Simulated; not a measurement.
# Angle-resolved view of bilayer NdI2, part 4 of 4

Aim: the bands that angle-resolved photoemission would see on bilayer NdI2, and the vacuum level. Spin–orbit coupling is left out of the bands unless a step names it.

DFT, PBEsol+U, plane-wave PAW, default files, scalar-relativistic.

So far, work function, upper face (eV): step 3 (relaxing the atoms) 4.76.

In doubt: a part-filled 4f shell, where there is one, can sit in one of many states, so energies may not be the lowest and differences between runs may mislead; derivatives with an open 4f shell can jump between states, which bears on forces and vibrations.

## Step 4: Bands by layer (continued)

Regions along c: top from 15.4 to 22.2 Å, middle from 10.7 to 15.4 Å.

States with weight above 0.08 nearest the zero at M of the zone, within the window kept, -5.1 to 3.5 eV (levels that the program groups as degenerate share a row):

```
E (eV)  weight, total  weight, top  weight, middle  spin
 -3.48           2.00         0.40            1.20  down
 -1.89           2.00         0.64            0.72    up
 -1.81           2.00         0.62            0.76  down
 -0.54           2.00         0.98            0.04    up
 -0.52           2.00         0.98            0.04    up
 -0.42           2.00         0.99            0.01    up
 -0.34           2.00         0.97            0.07    up
  1.71           2.00         0.59            0.82    up
  2.03           2.00         0.58            0.84  down
  3.38           2.00         0.58            0.83    up
```

States with weight above 0.08 nearest the zero at X of the zone, within the window kept, -5.1 to 3.5 eV (levels that the program groups as degenerate share a row):

```
E (eV)  weight, total  weight, top  weight, middle  spin
 -2.13           2.00         0.51            0.98    up
 -2.06           2.00         0.50            1.00  down
 -1.50           2.00         0.69            0.62    up
 -1.35           2.00         0.63            0.74  down
 -0.62           2.00         0.96            0.09    up
 -0.52           2.00         0.97            0.06    up
 -0.50           2.00         0.99            0.03    up
 -0.14           2.00         0.94            0.12    up
  0.66           2.00         0.84            0.33    up
  1.23           2.00         0.84            0.32  down
```

The largest force component on a free atom is 0.085 eV/Å. The relaxation held a dispersion term that this run leaves out, so the two needn't agree; the term doesn't enter the levels. At the Fermi level the DOS is 0.61 states/eV a cell, and on the broadened curves Nd 4f holds 82 % of the total there.

## Step 5: Core levels by total-energy differences

System of this step: NdI2. The cell holds 24 atoms: 16 I and 8 Nd. Cell: a = 7.769 Å, b = 7.769 Å, c = 26.063 Å, α = 90.0°, β = 90.0°, γ = 90.0°. It derives from NdI2. How the cell was made: sheets cut from a layered crystal; 2 sheets. Regions: L1, 4 atoms (4 I); L2, 4 atoms (4 Nd); L3, 4 atoms (4 I); rest, 12 atoms (8 I and 4 Nd). Vacuum lies along c.

Core levels are what XPS measures. Each chosen atom gets a core hole in a self-consistent pass of its own, in a cell repeated 2×2×1 to part the hole from its images.

Input file input.yaml:

```yaml
crystal:
  lattice:
    - [7.769359904, 0.0, 0.0]
    - [0.0, 7.769359904, 0.0]
    - [0.0, 0.0, 26.0630036789]
  atoms:
    - { symbol: I, position: [0.2469568107, 0.25, 0.6997098488] }
    - { symbol: I, position: [0.2469568107, 0.75, 0.6997098488] }
    - { symbol: I, position: [0.7469568107, 0.25, 0.6997098488] }
    - { symbol: I, position: [0.7469568107, 0.75, 0.6997098488] }
    - { symbol: Nd, position: [2.02081e-05, 0.0, 0.626454396], spin: 3.0 }
    - { symbol: Nd, position: [2.02081e-05, 0.5, 0.626454396], spin: 3.0 }
    - { symbol: Nd, position: [0.5000202081, 0.0, 0.626454396], spin: 3.0 }
    - { symbol: Nd, position: [0.5000202081, 0.5, 0.626454396], spin: 3.0 }
    - { symbol: I, position: [0.2530230473, 0.25, 0.5543925955] }
    - { symbol: I, position: [0.2530230473, 0.75, 0.5543925955] }
    - { symbol: I, position: [0.7530230473, 0.25, 0.5543925955] }
    - { symbol: I, position: [0.7530230473, 0.75, 0.5543925955] }
    - { symbol: I, position: [0.0030227513, 0.0, 0.4456069779] }
    - { symbol: I, position: [0.0030227513, 0.5, 0.4456069779] }
    - { symbol: I, position: [0.5030227513, 0.0, 0.4456069779] }
    - { symbol: I, position: [0.5030227513, 0.5, 0.4456069779] }
    - { symbol: Nd, position: [0.2500201185, 0.25, 0.3735459166], spin: 3.0 }
    - { symbol: Nd, position: [0.2500201185, 0.75, 0.3735459166], spin: 3.0 }
    - { symbol: Nd, position: [0.7500201185, 0.25, 0.3735459166], spin: 3.0 }
    - { symbol: Nd, position: [0.7500201185, 0.75, 0.3735459166], spin: 3.0 }
    - { symbol: I, position: [-0.0030429359, 0.0, 0.3002902652] }
    - { symbol: I, position: [-0.0030429359, 0.5, 0.3002902652] }
    - { symbol: I, position: [0.4969570641, 0.0, 0.3002902652] }
    - { symbol: I, position: [0.4969570641, 0.5, 0.3002902652] }
magnetization:
  spin_polarized: true
kpoints:
  mp_grid: { grid: [6, 6, 1] }
scf:
  occupations: { method: fermi_dirac, width: 0.05 }
  n_extra_bands: 8
hamiltonian:
  xc: pbesol
  pseudopotentials: { kind: paw }
  hubbard:
    projectors: ortho-atomic
    sites: [{ species: Nd, l: f, u_eff: 6 }]
output:
  forces: true
  write_potential: true
  volumetric_format: []
  core_levels: { shells: { I: "3d" }, counted_from: fermi_level }
```

Launch:

```bash
$ dft run input.yaml --threads 4 --pin off --max-ram 14336MiB --backend cpu --events-out ev --progress --plain --runs-dir out
```

Numbers of over 12 decimals in the logs are rounded to 6 here.

What it wrote:

```text
Error: inconsistent input (scf.n_extra_bands): n_bands = 200 cannot host the net starting moment |Σ_I m_I| = 24.0000 μB: with N_el = 384 the majority spin channel must hold (N_el + |M|)/2 = 204.0000 electrons at no more than one per band — at least 204 bands (200 bands cap the reachable moment at 2·n_bands − N_el = 16.0000 μB); raise scf.n_extra_bands until at least 204 bands are solved (omitted, it auto-derives to 253) or lower the seeds (crystal.atoms[].spin / magnetization.per_species / magnetization.initial_magnetization)
```

It took 0.14 s on 4 threads of Arm Neoverse V1, shared host; peak memory 0.093 GiB.

The run ended with an error.

The program's message: “Error: inconsistent input (scf.n_extra_bands): n_bands = 200 cannot host the net starting moment |Σ_I m_I| = 24.0000 μB: with N_el = 384 the majority spin channel must hold (N_el + |M|)/2 = 204.0000 e …”

## Step 6: Other settings

This step: DFT, PBEsol+U, plane-wave PAW, default files, scalar-relativistic; changed: scf.mixing.algorithm = "broyden", scf.mixing.beta = 0.5, scf.mixing.ndim = 4, hamiltonian.dispersion = "d3bjatm".

System of this step: NdI2. The cell holds 6 atoms: 4 I and 2 Nd. Its edges and angles: a = 3.885 Å, b = 3.885 Å, c = 26.063 Å, α = 90.0°, β = 90.0°, γ = 90.0°. It derives from NdI2. How the cell was made: sheets cut from a layered crystal; 2 sheets. Regions: L1, 1 atom (1 I); L2, 1 atom (1 Nd); L3, 1 atom (1 I); rest, 3 atoms (2 I and 1 Nd). Vacuum lies along c.

Some settings are changed to see whether the read-outs move.

Input file input.yaml:

```yaml
crystal:
  lattice:
    - [3.884679952, 0.0, 0.0]
    - [0.0, 3.884679952, 0.0]
    - [0.0, 0.0, 26.0630036789]
  atoms:
    - { symbol: I, position: [0.4939136214, 0.5, 0.6997098488] }
    - { symbol: Nd, position: [4.04162e-05, 0.0, 0.626454396], spin: 3.0 }
    - { symbol: I, position: [0.5060460946, 0.5, 0.5543925955] }
    - { symbol: I, position: [0.0060455025, 0.0, 0.4456069779] }
    - { symbol: Nd, position: [0.5000402371, 0.5, 0.3735459166], spin: 3.0 }
    - { symbol: I, position: [-0.0060858718, 0.0, 0.3002902652] }
magnetization:
  spin_polarized: true
kpoints:
  mp_grid: { grid: [10, 10, 1] }
scf:
  occupations: { method: fermi_dirac, width: 0.05 }
  n_extra_bands: 12
  mixing: { algorithm: broyden, beta: 0.5, ndim: 4 }
hamiltonian:
  xc: pbesol
  pseudopotentials: { kind: paw }
  hubbard:
    projectors: ortho-atomic
    sites: [{ species: Nd, l: f, u_eff: 6 }]
  dispersion: d3bjatm
output:
  forces: true
  write_potential: true
  volumetric_format: []
  dos:
    projected: true
    de: 0.05
    e_range: [-30, 12]
    method: { smearing: { sigma: 0.15, scheme: gaussian } }
```

What it wrote:

```text
[...]
Crystal: 6 atoms, lattice volume = 393.310 Å³
Basis set: ecut = 420 eV, 7767 PW (Γ), exchange–correlation on 54×54×360 points (8 copies of the dense FFT grid, shifted against one another)
Bands: 69, of which v1, the nominal top of the filled ones, is band 48 counted from 1 (47 counted from 0)
Symmetry: 4 space group operations
[...]
k-points: 36 of 100 (time reversal used)
[...]
SCF iter   1: F=—  HF=-44207.717469 eV  |F-HF|=—  |Δ(HF+E_count)|=         —  Δρ=2.23e-2 (↑1.93e-2 ↓2.23e-2)  dr2=2.36e0  dr2_m=1.40e0  M=6.145 μB ∫|m|=6.258 μB  β_m=2.00  ethr=3.10e-3  ⟨swp⟩=9.2  Hψ=23886  notcnv=0  defer=32
[...]
SCF iter  19: F=—  HF=-44208.935021 eV  |F-HF|=—  |Δ(HF+E_count)|=   6.92e-3  Δρ=5.44e-4 (↑5.44e-4 ↓1.24e-4)  dr2=9.90e-4  dr2_m=3.28e-4  M=8.000 μB ∫|m|=8.249 μB  β_m=2.00  ethr=1.44e-7  ⟨swp⟩=3.8  Hψ=10640  notcnv=0  defer=33  κ⁻¹=8.7e-4(r=4)
Bands: 60, of which v1, the nominal top of the filled ones, is band 48 counted from 1 (47 counted from 0)
[...]
SCF iter   1: F=—  HF=-44209.022583 eV  |F-HF|=—  |Δ(HF+E_count)|=         —  Δρ=1.47e-2 (↑1.47e-2 ↓1.24e-4)  dr2=1.15e-1  dr2_m=1.95e-1  M=8.000 μB ∫|m|=8.267 μB  ethr=1.04e-6  ⟨swp⟩=16.2  Hψ=36663  notcnv=0  defer=23
[...]
SCF iter  27: F=-44209.039741 eV  HF=-44209.039741 eV  |F-HF|=8.10e-8  |Δ(HF+E_count)|=   3.10e-7  Δρ=1.48e-6 (↑1.48e-6 ↓1.04e-6)  dr2=3.42e-9  dr2_m=3.14e-9  M=8.000 μB ∫|m|=8.296 μB  ethr=1.02e-11  ⟨swp⟩=8.5  Hψ=29745  notcnv=0
SCF 1 converged in 27 iterations: F = -44209.039741 eV  dr2 = 3.42e-9
[...]
this state was not tested for a lower state beside it, because the mixer in use, unlike msr1, does not test its closes by its own steps (another_mixer; see scf.mixing.algorithm and scf.lower_state_search)
SCF converged after 46 iterations (19 of them in the search for the orbital order of the open f shells)
Magnetization: 8.0000 μB (52.0000 up, 44.0000 down)
Absolute magnetization: 8.2925 μB (∫|ρ↑−ρ↓|, with the PAW one-centre terms)
[...]
Per-site moments (μB) at R_I (Å): [(-0.027965, 1.374235), (3.889633, 1.367031), (-0.028410, 1.367031), (-0.028410, 1.367031), (3.889633, 1.367031), (-0.027965, 1.374235)]
Free energy (F): -44209.039741 eV
[...]
Internal energy: -44209.035284 eV  (E = F + TS)
E sigma→0 (E₀):  -44209.037512 eV
Entropy (-TS):   -0.004457 eV (-0.743 meV/atom)
Fermi energy:    2.751338 eV
[...]
--- Forces (eV/Å), atoms counted from 1 ---
  atom   1  I     -0.00052389     0.00000000     0.00640930
  atom   2  Nd     0.00131821    -0.00000000     0.00230148
  atom   3  I     -0.00079369     0.00000000     0.00209191
  atom   4  I     -0.00079369     0.00000000    -0.00209191
  atom   5  Nd     0.00131821    -0.00000000    -0.00230148
  atom   6  I     -0.00052389     0.00000000    -0.00640930
  max |Σ_I F_I| component: 1.25e-6 eV/Å
--- Band table (eV; the first three rows and the last of 72) ---
  k-point 0 ↑: bands = [... 44 lower, 2.0980, 2.1048, 2.1133, 2.1178, 2.4811, 2.5201, 2.5896, 2.6092, ... 8 higher]
  k-point 1 ↑: bands = [... 44 lower, 2.1074, 2.1094, 2.1203, 2.1267, 2.4025, 2.4144, 2.4772, 2.5102, ... 8 higher]
  k-point 2 ↑: bands = [... 44 lower, 2.1047, 2.1083, 2.1596, 2.1638, 2.3357, 2.3451, 2.4566, 2.4757, ... 8 higher]
  k-point 35 ↓: bands = [... 44 lower, 4.7833, 4.7833, 6.4935, 6.4935, 6.8092, 6.8092, 7.2983, 7.2983, ... 8 higher]
Occupation matrices written to <dir>
```

The job ended after 7.6 min (4 threads; peak memory 2.1 GiB; 29 min of CPU time).

This step gave:

* free energy: -44209.0397 eV
* energy at zero smearing: -44209.0375 eV
* smearing term TS: 0.004457 eV
* site moments: -0.02796, 3.890, -0.02841, -0.02841, 3.890, -0.02796 μB
* DOS at the Fermi level: 0.6155 states/eV/cell

This run's widths, added to any smearing of the DOS itself: Gaussian 0.2 eV, Lorentzian 0.2 eV. The intensity by binding energy, zero at the Fermi level; values in % of the maximum within 13 eV:

```
binding energy (eV)  21.2 eV  100 eV  400 eV  1486.7 eV  9251.7 eV
                 -1    0.929    1.04    1.06       1.28      0.299
                  0     7.27    16.9    17.0       17.6       1.48
                  1     8.58    13.0    13.1       14.7       2.40
                  2     97.0    4.68    7.42       40.7       35.5
                  3     64.9    2.22    4.06       26.3       23.7
                  4     79.3    2.26    4.48       31.4       28.5
                  5     19.7   0.558    1.16       8.16       7.53
                  6     1.60   0.117   0.167      0.770      0.677
                  7    0.709  0.0753   0.100      0.410      0.375
                  8    0.416  0.0571  0.0751      0.310      0.312
                  9    0.276  0.0487  0.0657      0.297      0.341
                 10    0.198  0.0488  0.0695      0.363      0.478
                 11    0.149  0.0674   0.104      0.636      0.952
                 12        -   0.271   0.441       3.02       5.02
                 13        -    3.27    5.65       40.1       68.7
                 14        -   0.156   0.275       2.00       3.12
                 15        -   0.133   0.261       2.16       2.72
                 16        -    3.18    6.80       60.8       72.1
                 17        -    1.02    2.17       19.3       22.9
                 18        -   0.892    1.90       16.9       20.0
                 19        -  0.0693   0.140       1.19       1.41
```

Spectra as before, but with a recipe of its own (widths, and in some runs the light), which changes peak heights and what is resolved: Gaussian 0.2 eV, Lorentzian 0.2 eV plus 0 times the binding energy, unpolarised light, analyser at 54.7°, emission 30° from the normal, Fermi edge at 300 K; some photon energies differ too.

Side by side:

```
                               quantity  this run  base run  difference
         work function, upper face (eV)    4.7528    4.7527      1.0e-4
         work function, lower face (eV)    4.7528    4.7527      1.0e-4
DOS at the Fermi level (states/eV/cell)    0.6155     0.615      5.0e-4
```

The work function move by 0.00 eV at most against the base run, so this change doesn't matter for them.

## Step 7: What came out

| Quantity | Value |
| --- | --- |
| work function | 4.75 eV |

What this shows: The Fermi level of bilayer NdI2 lies 4.75 eV below the vacuum. At 21.2 eV the valence spectrum has its highest listed peaks within 10.8 eV at 0.5 eV (Nd 4f), 1.9 eV (I 5p), 2.2 eV (I 5p), 3.5 eV (I 5p) and 4.0 eV (I 5p). At 1486.7 eV the valence spectrum has its highest listed peaks within 13 eV at 0.5 eV (Nd 4f), 1.9 eV (I 5p), 2.2 eV (I 5p), 3.5 eV (I 5p) and 12.8 eV (I 5s). The shell named is the one with most of the intensity, cross sections included, not always the one with most states there. In the main run, from 1486.7 eV towards hard X-rays the I 5s share grows by 13 points, as its cross section falls more slowly with photon energy than those of the shells it gains on. The state is magnetic, reached from one typed start. The structure comes from a computed Materials Project entry, not from a measurement. The in-plane lattice is the parent's, not this functional's own. Runs of this task that aren't shown: a grid-writing step. Band theory can't give the multiplets or the screened and unscreened peaks that open f shells show in photoemission, so the f part is a rough guide. Small or evenly spaced maxima in the DOS and spectra can be ripples of the k-mesh. Spin–orbit coupling is left out, which matters for the heavy atoms here.

[Logs are printed without paths, hosts, clocks, repeated set-up lines and the standing remarks that a program may print on its own settings, such as how far it seeks lower states.]

[Hosts, paths, dates, database ids (printed as entryN), source tags and the programs' standing remarks are cut or masked in the printed files.]

[Maps of the electrostatic potential energy from the program leave out the sawtooth potential of an applied field or a dipole correction, so their vacuum need not be flat; work functions include it.]
